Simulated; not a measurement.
# AlN (P6_3mc): Sc_Al, q = +1

How does the lattice of AlN (P6_3mc) respond to Sc_Al at charge +1, and which states lie at the filling edge? The model is a cell of 72 host atoms with 1 Al taken out and 1 Sc put in.

Program: an electronic-structure code. Level of theory: plane-wave PAW DFT, r2SCAN and HSE06; relaxation and single points of a defect supercell at fixed charge in a uniform background. Results are calculated unless marked as measured.

Most raw output is cut from this account.

**1. Starting point**

The cell holds 72 atoms: 35 Al, 36 N and 1 Sc. Its edges and angles: a = 9.320 Å, b = 9.320 Å, c = 9.956 Å, α = 90.0°, β = 90.0°, γ = 120.0°. It derives from AlN (space group P6_3mc). Nearest the centre at fractional (0.444, 0.556, 0.500): Sc34 at 0.00 Å, N11 at 1.89 Å, N43 at 1.89 Å, N35 at 1.89 Å, N40 at 1.90 Å, Al9 at 3.07 Å, Al13 at 3.07 Å, Al41 at 3.07 Å. The cell carries charge +1.

Structure file:

The host's dielectric constants go in as inputs: (4.49, 4.49, 4.72) for the electrons alone, (8.15, 8.15, 9.65) with the ions, computed on the host (DFPT, PBEsol, on the r2SCAN cell), and a cell off the functional's own equilibrium shifts the ionic part.

The cell's shortest repeat is 9.3 Å.

The run is spin-polarised, with the moment locked to 1 μB.

**2. Geometry, r2SCAN**

Random displacements of about 0.05 Å break the site symmetry at the start, so that the relaxation can reach a distorted minimum if there is one. Forces are taken at one point at (¼, ¼, ¼). The cell holds 1 electron fewer than the neutral one, with a uniform background that keeps it neutral on the whole. The electron count is odd, so at least one spin is unpaired; this run locks the moment at 1 μB.

Input file qp1_M1.relax/input.yaml:

```yaml
crystal:
  lattice:
    - [3.10652185, 3.0e-08, 0.0]
    - [-1.55326095, 2.69032682, 0.0]
    - [0.0, 0.0, 4.97823886]
  atoms:
    - { symbol: Al, position: [0.666667, 0.333333, 0.499203] }
    - { symbol: Al, position: [0.333333, 0.666667, 0.999203] }
    - { symbol: "N", position: [0.666667, 0.333333, 0.880797] }
    - { symbol: "N", position: [0.333333, 0.666667, 0.380797] }
  supercell: [3, 3, 2]
  defects: [{ substitution: { at: 33, symbol: Sc } }]
total_charge: 1
basis:
  ecutwfc: 500
  xc_grid: 2
hamiltonian:
  xc: r2scan
  pseudopotentials: { kind: paw, paw: { folder: soft_1 } }
kpoints:
  mp_grid: { grid: [1, 1, 1], shift: [0.25, 0.25, 0.25] }
magnetization:
  spin_polarized: true
  initial_magnetization: 1
  spin_locking: { lock_magnetization: hard }
scf:
  occupations: { method: fixed }
  max_iter: 100
output:
  forces: true
  charged_corrections:
    epsilon: [4.49, 4.49, 4.72]
    static_epsilon: [8.15, 8.15, 9.65]
    defect_position: [0.444444, 0.555556, 0.499602]
relax:
  f_tol: 0.02
  max_steps: 60
  random_displacement: { amplitude: 0.05, seed: 217 }
checkpoint:
  write: "../qp1_M1.relax.run"
  compress: false
  write_wavefunctions: true
  write_every: 100000
```

The run is started by

```sh
$ dft run input.yaml --threads 8 --pin off --max-ram 18841MiB --backend cpu --events-out ev --progress --plain --runs-dir out
```

Elapsed: 2.1 min, on 8 threads of Arm Neoverse V1, shared host; peak memory 2.8 GiB.

Relaxation path:

| step | energy less that of the first step (eV) | largest force component (eV/Å) |
| --- | --- | --- |
| 1 | 0.0000 | 4.7685 |
| 2 | -2.3168 | 1.6120 |
| 3 | -3.0488 | 0.5476 |
| 4 | -3.0732 | 0.1390 |
| 5 | -3.0761 | 0.0318 |
| 6 | -3.0763 | 0.0142 |

The atoms that moved most (Å, from the sites as typed, ahead of the random displacement, the mean shift of all atoms taken out):

| atom | dx | dy | dz | length |
| --- | --- | --- | --- | --- |
| N43 | -0.003 | 0.154 | -0.056 | 0.164 |
| N11 | -0.125 | -0.069 | -0.052 | 0.152 |
| N35 | 0.118 | -0.070 | -0.052 | 0.146 |
| N40 | 0.002 | 0.000 | 0.138 | 0.138 |
| Al33 | 0.034 | -0.019 | -0.030 | 0.049 |
| Al41 | 0.000 | 0.034 | -0.033 | 0.047 |
| Al9 | -0.030 | -0.019 | -0.030 | 0.047 |
| N36 | 0.005 | -0.002 | 0.045 | 0.045 |

The largest force component ends at 0.0142 eV/Å, within the tolerance of 0.02 eV/Å. The energy fell by 3.08 eV, counted from the randomly displaced start.

Neighbours of Sc34 at the end:

| atom | distance (Å) |
| --- | --- |
| N35 | 2.023 |
| N11 | 2.029 |
| N43 | 2.038 |
| N40 | 2.077 |
| N36 | 2.995 |
| Al41 | 3.082 |
| Al9 | 3.082 |
| Al33 | 3.084 |
| Al58 | 3.132 |
| Al66 | 3.133 |
| Al10 | 3.134 |
| Al42 | 3.135 |
| Al26 | 3.135 |
| Al2 | 3.137 |
| Al45 | 3.137 |
| Al37 | 3.140 |

**3. Relaxation, HSE06**

A change of functional changes the forces, most of all where a carrier localises, so the structure is relaxed again under HSE06.

Input file qp1_M1.hrelax/input.yaml:

```yaml
crystal:
  checkpoint: "../qp1_M1.relax.run"
  host: checkpoint
total_charge: 1
basis:
  ecutwfc: 420
  xc_grid: 2
hamiltonian:
  xc: hse06
  pseudopotentials: { kind: paw, paw: { folder: soft_1 } }
kpoints:
  mp_grid: { grid: [1, 1, 1], shift: [0.25, 0.25, 0.25] }
magnetization:
  spin_polarized: true
  initial_magnetization: 1
  spin_locking: { lock_magnetization: hard }
scf:
  occupations: { method: fixed }
  max_iter: 100
output:
  forces: true
  charged_corrections:
    epsilon: [4.49, 4.49, 4.72]
    static_epsilon: [8.15, 8.15, 9.65]
    defect_position: [0.444444, 0.555556, 0.499602]
relax:
  f_tol: 0.03
  max_steps: 40
  escape_saddle: false
checkpoint:
  write: "../qp1_M1.hrelax.run"
  compress: false
  write_wavefunctions: true
  write_every: 100000
```

Elapsed: 37 min, on 8 threads; peak memory 3.6 GiB; 4.7 h of CPU time.

Step by step:

| step | energy less that of the first step (eV) | largest force component (eV/Å) |
| --- | --- | --- |
| 1 | 0.0000 | 0.0763 |
| 2 | -0.0014 | 0.0501 |
| 3 | -0.0035 | 0.1074 |
| 4 | -0.0048 | 0.1501 |
| 5 | -0.0063 | 0.1098 |
| 6 | -0.0080 | 0.0626 |
| 7 | -0.0107 | 0.1438 |
| 8 | -0.0227 | 0.3134 |
| 9 | -0.0491 | 0.3504 |
| 10 | -0.0179 | 0.6981 |
| 11 | -0.0761 | 0.1195 |
| 12 | -0.0775 | 0.0422 |
| 13 | -0.0778 | 0.0218 |

Relaxation step 10 was tried and not accepted.

The atoms that moved most (Å):

| atom | dx | dy | dz | length |
| --- | --- | --- | --- | --- |
| N40 | -0.001 | -0.001 | 0.127 | 0.127 |
| Al45 | 0.001 | 0.077 | 0.016 | 0.079 |
| Al13 | -0.067 | -0.039 | 0.010 | 0.078 |
| Al37 | 0.066 | -0.037 | 0.018 | 0.078 |
| N43 | 0.000 | -0.036 | 0.018 | 0.040 |
| Sc34 | 0.004 | -0.003 | 0.037 | 0.037 |
| N11 | 0.022 | 0.013 | 0.015 | 0.030 |
| N35 | -0.019 | 0.012 | 0.014 | 0.026 |

The largest force component ends at 0.0218 eV/Å, within the tolerance of 0.03 eV/Å. The energy fell by 0.08 eV.

Neighbours of Sc34 at the end:

| atom | distance (Å) |
| --- | --- |
| N35 | 2.004 |
| N11 | 2.013 |
| N43 | 2.013 |
| N40 | 2.167 |
| N36 | 3.037 |
| Al33 | 3.100 |
| Al9 | 3.101 |
| Al41 | 3.102 |
| Al58 | 3.134 |
| Al26 | 3.135 |
| Al66 | 3.137 |
| Al2 | 3.138 |
| Al42 | 3.140 |
| Al10 | 3.141 |

**4. Single point**

This run also reports how far each state near the gap is spread, and the spin density at the nuclei.

Input file qp1_M1.hyb/input.yaml:

```yaml
crystal:
  checkpoint: "../qp1_M1.hrelax.run"
  host: checkpoint
total_charge: 1
basis:
  ecutwfc: 420
  xc_grid: 2
hamiltonian:
  xc: hse06
  pseudopotentials: { kind: paw, paw: { folder: soft_1 } }
kpoints:
  mp_grid: { grid: [1, 1, 1], shift: [0.25, 0.25, 0.25] }
magnetization:
  spin_polarized: true
  initial_magnetization: 1
  spin_locking: { lock_magnetization: hard }
scf:
  occupations: { method: fixed }
  max_iter: 100
output:
  forces: true
  charged_corrections:
    epsilon: [4.49, 4.49, 4.72]
    static_epsilon: [8.15, 8.15, 9.65]
    defect_position: [0.444444, 0.555556, 0.499602]
  eigenvalues: true
  eigenstates: { localisation: true }
  populations: true
  efg: {}
  write_density: true
  write_potential: true
  volumetric_format: npy
checkpoint:
  read: "../qp1_M1.hrelax.run"
  write: "../qp1_M1.hyb.run"
  compress: false
  write_wavefunctions: false
  write_every: 100000
```

It took 2.9 min on 8 threads; peak memory 3 GiB; 21 min of CPU time.

States next to the filling edge at the first k-point, on the run's own zero (eigenstates.tsv). The participation number counts the atoms that a state is spread over, of 72; bands count from 0.

| spin | band | energy (eV) | occupation | participation | largest share on | share |
| --- | --- | --- | --- | --- | --- | --- |
| down | 141 | 5.815 | 1.00 | 25.2 | N11 | 0.13 |
| down | 142 | 5.913 | 1.00 | 33.5 | N35 | 0.08 |
| down | 143 | 5.959 | 1.00 | 38.4 | N36 | 0.07 |
| down | 144 | 6.005 | 1.00 | 31.3 | N35 | 0.07 |
| down | 145 | 6.075 | 1.00 | 38.4 | N28 | 0.05 |
| down | 146 | 6.163 | 1.00 | 41.1 | N55 | 0.04 |
| down | 147 | 7.003 | 0.00 | 4.0 | N40 | 0.48 |
| down | 148 | 12.264 | 0.00 | 5.4 | Sc34 | 0.41 |
| down | 149 | 12.368 | 0.00 | 4.2 | Sc34 | 0.47 |
| down | 150 | 12.726 | 0.00 | 3.9 | Sc34 | 0.50 |
| down | 151 | 12.883 | 0.00 | 4.5 | Sc34 | 0.46 |
| up | 142 | 5.799 | 1.00 | 22.7 | N11 | 0.14 |
| up | 143 | 5.907 | 1.00 | 32.9 | N35 | 0.07 |
| up | 144 | 5.963 | 1.00 | 37.5 | N36 | 0.06 |
| up | 145 | 5.993 | 1.00 | 32.2 | N59 | 0.06 |
| up | 146 | 6.052 | 1.00 | 37.9 | N35 | 0.05 |
| up | 147 | 6.148 | 1.00 | 42.3 | N55 | 0.04 |
| up | 148 | 12.219 | 0.00 | 5.1 | Sc34 | 0.42 |
| up | 149 | 12.316 | 0.00 | 4.1 | Sc34 | 0.48 |
| up | 150 | 12.707 | 0.00 | 4.0 | Sc34 | 0.49 |
| up | 151 | 12.863 | 0.00 | 8.1 | Sc34 | 0.33 |
| up | 152 | 12.872 | 0.00 | 4.8 | Sc34 | 0.44 |

Under HSE06 at one point at (¼, ¼, ¼), the highest filled state is spin down, spread over 41 of 72 atoms, and the lowest empty one, 0.84 eV above it, is spin down, spread over 4 of 72 atoms.

Löwdin populations of the atoms near the centre, and their excess over far atoms of the same element, which can also hold differences between inequivalent host sites (the log counts sites from 0):

| atom | distance from the centre (Å) | electrons | excess |
| --- | --- | --- | --- |
| Sc34 | 0.01 | 9.823 | - |
| N35 | 2.01 | 5.977 | -0.062 |
| N11 | 2.01 | 5.986 | -0.052 |
| N43 | 2.01 | 5.986 | -0.052 |
| N40 | 2.16 | 5.770 | -0.268 |
| N36 | 3.05 | 6.035 | -0.003 |
| Al9 | 3.11 | 1.888 | 0.011 |
| Al41 | 3.11 | 1.888 | 0.011 |

The largest moments in the atoms' spheres: N40 0.45, N15 0.08, N47 0.07, N39 0.07, Sc34 0.03, N4 0.01 μB.

Isotropic hyperfine couplings from the contact spin densities (Fermi contact term with core polarisation, no dipolar part), the largest:

| atom | isotope | distance from the centre (Å) | contact spin density (e/Å³) | A (MHz) |
| --- | --- | --- | --- | --- |
| Sc34 | 45Sc | 0.01 | 0.371 | 59.7 |
| Al13 | 27Al | 3.16 | -0.176 | -30.5 |
| Al45 | 27Al | 3.16 | -0.173 | -29.8 |
| Al37 | 27Al | 3.16 | -0.167 | -28.9 |
| N40 | 14N | 2.16 | 0.423 | 20.3 |
| Al38 | 27Al | 4.96 | 0.0763 | 13.2 |
| Al6 | 27Al | 5.87 | -0.0362 | -6.2 |
| Al70 | 27Al | 5.87 | -0.0341 | -5.9 |
| Al14 | 27Al | 5.87 | -0.0268 | -4.6 |
| Al30 | 27Al | 5.88 | -0.0247 | -4.3 |

Spin density in the ac plane at fractional y = 0.556, through the centre, with atoms of Al and N and Sc within 0.45 Å of it.

Values in units of 1e-1 e/Å³, 13 rows by 16 columns, each cell a mean:
```
0.0 0.0 0.0 0.0 0.0 0.0 0.0 0.0 0.0 0.0 0.0 0.0 0.0 0.0 0.0 0.0
0.0 0.0 0.0 0.0 0.0 0.0 0.0 0.0 0.0 0.0 0.0 0.0 0.0 0.0 0.0 0.0
0.0 0.0 0.0 0.0 0.0 0.1 1.3 2.5 0.5 0.0 0.0 0.0 0.0 0.0 0.0 0.0
0.0 0.0 0.0 0.0 0.0 0.0 2.0 5.3 0.4 0.0 0.0 0.0 0.0 0.0 0.0 0.0
0.0 0.0 0.0 0.0 0.0 0.1 1.6 3.4 0.6 0.0 0.0 0.0 0.0 0.0 0.0 0.0
0.0 0.0 0.0 0.0 0.0 0.0 0.2 0.2 0.1 0.0 0.0 0.0 0.0 0.0 0.0 0.0
0.0 0.0 0.0 0.0 0.0 0.0 0.1 0.3 0.0 0.0 0.0 0.0 0.0 0.0 0.0 0.0
0.0 0.0 0.0 0.0 0.0 0.0 0.1 0.3 0.0 0.0 0.0 0.0 0.0 0.0 0.0 0.0
0.0 0.0 0.0 0.0 0.0 0.0 0.0 0.0 0.0 0.0 0.0 0.0 0.0 0.0 0.0 0.0
0.0 0.1 0.0 0.0 0.0 0.0 0.0 0.0 0.0 0.0 0.0 0.0 0.0 0.0 0.0 0.0
0.0 0.1 0.1 0.0 0.0 0.0 0.0 0.0 0.0 0.0 0.0 0.0 0.1 0.0 0.0 0.0
0.0 0.0 0.0 0.0 0.0 0.0 0.0 0.0 0.0 0.0 0.0 0.0 0.0 0.0 0.0 0.0
0.0 0.0 0.0 0.0 0.0 0.0 0.0 0.0 0.0 0.0 0.0 0.0 0.0 0.0 0.0 0.0
```
Columns run along a (9.3 Å), rows up along c (10.0 Å). Atoms in or near the plane, at fractional coordinates: Al at (0.11, 0.50), N at (0.11, 0.19), Al at (0.11, 0.00), N at (0.11, 0.69), Sc at (0.44, 0.50), N at (0.44, 0.19), Al at (0.44, 0.00), N at (0.44, 0.72), Al at (0.78, 0.50), N at (0.78, 0.19), Al at (0.78, 0.00), N at (0.78, 0.69).

Electrostatic potential energy in the ac plane at fractional y = 0.556, through the centre, with atoms of Al and N and Sc within 0.45 Å of it. With pseudopotentials it is smooth inside the atoms' cores, unlike the true potential.

Ten even steps from '_' (-40 eV) to '@' (11 eV), each cell a mean:
```
%%##@@@@####@@@@@@####@@%%**%%@@@@%%##%%@@%%**%%@@@@
@@##****##%%@@@@@@%%##****##@@@@@@@@%%******%%@@@@@@
@@@@%%%%@@@@@@@@@@@@@@%%%%@@@@@@@@@@@@@@%%@@@@@@@@@@
@@@@@@@@@@@@@@@@@@@@@@@@@@@@@@@@@@@@@@@@@@@@@@@@@@@@
@@@@@@@@@@@@%%%%%%@@@@%%%%@@@@%%%%%%@@@@@@@@@@@@%%%%
%%@@####%%@@%%##%%%%**::--##%%%%##%%@@%%##%%@@%%####
%%**::..==%%%%%%%%%%--____++%%%%%%%%##--__--##%%##%%
@@++____--%%@@@@@@@@++..::##@@@@@@@@##..__..##@@@@@@
@@%%++==##@@@@@@@@@@%%####@@@@@@@@@@@@**--**@@@@@@@@
@@%%####%%@@@@@@@@%%##**##%%@@@@@@@@@@%%##%%@@@@@@@@
%%**####**%%@@@@@@##--..::==%%@@@@@@##**######@@@@@@
####@@@@####@@@@%%++______::##@@@@%%**%%@@@@**%%@@@@
####@@@@####@@@@@@**..____--##@@@@%%##%%@@%%**%%@@@@
@@##****##%%@@@@@@%%++--==**%%@@@@@@%%******%%@@@@@@
@@@@%%%%@@@@@@@@@@@@%%%%%%@@@@@@@@@@@@@@%%%%@@@@@@@@
@@@@@@@@@@@@@@@@@@@@@@@@@@@@@@@@@@@@@@@@@@@@@@@@@@@@
@@@@@@@@@@@@%%%%%%@@@@@@@@@@@@%%%%@@@@@@@@@@@@@@%%%%
%%@@%%##%%@@%%##%%@@%%**##@@%%####%%@@%%##%%@@%%####
%%**::..==%%%%##%%%%==__..**%%%%##%%%%--__--##%%##%%
@@++____--%%@@@@@@%%--____++@@@@@@@@##..__..##@@@@@@
@@%%====##@@@@@@@@@@##==++%%@@@@@@@@@@**--++@@@@@@@@
@@%%####%%@@@@@@@@@@%%####%%@@@@@@@@@@%%##%%@@@@@@@@
%%**####**%%@@@@@@##**####**%%@@@@@@##**######@@@@@@
####@@@@####@@@@@@##%%@@@@####@@@@%%**%%@@@@**%%@@@@
```
Columns run along a (9.3 Å; values clipped at the 3rd and 97th percentile), rows up along c (10.0 Å). Atoms in or near the plane, at fractional coordinates: Al at (0.11, 0.50), N at (0.11, 0.19), Al at (0.11, 0.00), N at (0.11, 0.69), Sc at (0.44, 0.50), N at (0.44, 0.19), Al at (0.44, 0.00), N at (0.44, 0.72), Al at (0.78, 0.50), N at (0.78, 0.19), Al at (0.78, 0.00), N at (0.78, 0.69).

Valence density in the ac plane at fractional y = 0.556, through the centre, with atoms of Al and N and Sc within 0.45 Å of it. It is the smooth field of the valence electrons, not physical close to the nuclei.

Ten steps, logarithmic in the rise over the least value, from '0' (0.1 e/Å³) to '9' (7.9 e/Å³), each cell a mean:
```
32001334331002344321012344
32112334332112344321112344
21111223221111223211112233
11111111111111111111111121
12222111123443211122222111
34554321246765321245554211
46776421357886422357775322
46887421246775311357875322
35675310124543211246764211
23443210013442100134443100
11222111136886211112221111
21001222258997422220002222
32001333348997433321012344
32112333335664333321112344
21111223211211223221112233
11111111111111111111111121
12222111122332111122222111
34554321235654311235554211
46776422247776422357775322
46887421247876421357875322
35676321135665311246764211
23444210123443100134443100
12222111111111111112221111
21001222221001222220002222
```
Columns run along a (9.3 Å), rows up along c (10.0 Å). Atoms in or near the plane, at fractional coordinates: Al at (0.11, 0.50), N at (0.11, 0.19), Al at (0.11, 0.00), N at (0.11, 0.69), Sc at (0.44, 0.50), N at (0.44, 0.19), Al at (0.44, 0.00), N at (0.44, 0.72), Al at (0.78, 0.50), N at (0.78, 0.19), Al at (0.78, 0.00), N at (0.78, 0.69).

**5. Summary of results**

```
charge                                                                 : +1
total moment                                                           : 1.00 μB, locked in the input
energy gained in the first finished relaxation of this state as set up : 3.08 eV, from the randomly displaced start
largest displacement from the ideal sites (HSE06)                      : 0.27 Å, counted against the far atoms
neighbours of Sc34 (HSE06)                                             : N 2.00, N 2.01, N 2.01, N 2.17, N 3.04, Al 3.10, Al 3.10, Al 3.10, Al 3.13, Al 3.14, Al 3.14, Al 3.14, Al 3.14, Al 3.14 Å
move of Sc34 off its site                                              : 0.00 Å
highest filled state at the first k-point                              : spin down, spread over 41 of 72 atoms
lowest empty state at the first k-point                                : 0.84 eV above it, spin down, spread over 4 of 72 atoms
largest moment in an atom's sphere                                     : 0.45 μB on N40, 2.2 Å from the centre
largest contact hyperfine coupling                                     : 60 MHz (45Sc, Sc34)
```

**Reading.** At charge +1 the cell relaxes by 3.08 eV from its start (a figure that depends in part on that start) in its first finished relaxation; after the last one (HSE06) atoms stand up to 0.27 Å from the ideal sites; at the first k-point the highest filled state is spread over 41 of 72 atoms and the lowest empty one lies 0.84 eV above it. The energy fell by 3.076 eV from the randomly displaced start; against the sites as typed, N43 ends farthest off, by 0.16 Å, once the mean shift is taken out. Under HSE06, from the first step to the last the energy fell by 0.078 eV, and the largest move was 0.13 Å (N40). What this leaves open: one k-point off the zone centre stands for the whole zone.

[Logs are printed without paths, hosts, clocks, repeated set-up lines and the standing remarks that a program may print on its own settings, such as how far it seeks lower states.]

[Hosts, paths, dates, database ids (printed as entryN), source tags and the programs' standing remarks are cut or masked in the printed files.]

[A defect's name tells the site on which it was built; relaxed atoms can leave that site.]

[For some hosts the program warned that the k-mesh of the response run may be too coarse for force constants and the static dielectric constant; such warnings are not shown here.]
